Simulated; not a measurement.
### Lattice dynamics of MgAu (Pm-3m)

Symmetry: Pm-3m, No. 221, cubic system. Conventional cell: a = 3.257 Å, b = 3.257 Å, c = 3.257 Å, α = 90.00°, β = 90.00°, γ = 90.00°. Nearest to Mg lie 8 Au at 2.82 Å. Au has 8 Mg at 2.82 Å nearest. Farther neighbours are not listed.

| Item | Value |
| --- | --- |
| method | DFT PBEsol, scalar-relativistic, plane waves, PAW; PAW set soft_1 |
| program | unnamed code |
| settings of one run | cutoff 420 eV, 16×16×16 k-mesh, 4×4×4 q-mesh, Methfessel-Paxton occupations, smearing width 0.2 eV, PAW set soft 1 |
| cost | 2 runs, 9.6 min in all on 4 threads of Arm Neoverse V1, shared host (the runs of this entry) |
| notes | The database entry behind the starting cell differs from later determinations by our own check (0.1 to 0.3 % short, probably kX units). The program’s warnings: eigensolver not converged. With no gap, or one that is small against the smearing, the frequencies hang on the k mesh and the smearing, most of all near Kohn anomalies. The phonon runs are without spin polarisation, although the cell has an odd electron count. Spin-orbit coupling is left out, which can matter for the heavy elements here. The PAW files were made for PBE and serve the other functionals too. A phonon run warned that its eigensolver left some bands unconverged in a pass. These are harmonic frequencies at zero temperature: anharmonic shifts, linewidths and thermal expansion are left out. |
| space group (within 0.01 Å) | Pm-3m |
| volume per atom | 17.3 Å³ |
| electronic character | no gap on this mesh |
| highest optical mode at the zone centre (no LO-TO term) | 205 cm⁻¹ |
| lowest optical zone-centre mode | 205 cm⁻¹ |
| lowest mode on the q mesh (acoustic modes at Γ apart) | 26.3 cm⁻¹ |
| highest frequency on the path or at a solved wavevector | 281 cm⁻¹ |
| zero-point energy per atom | 27.1 meV |
| heat capacity at 300 K | 23.6 J/(mol atoms K) |
| vibrational entropy at 300 K | 41.0 J/(mol atoms K) |
| Debye temperature (second moment) | 321 K |
| imaginary modes on the 4×4×4 q mesh | none |

The structure is a minimum as far as tested: no mode is imaginary at the 10 irreducible wavevectors of the 4×4×4 mesh, and the softest away from the acoustic zeros lies at 26 cm⁻¹. The optical modes at Γ form one degenerate level at 205 cm⁻¹.

[Hosts, paths, dates, database ids (printed as entryN), source tags and the programs' standing remarks are cut or masked in the printed files.]
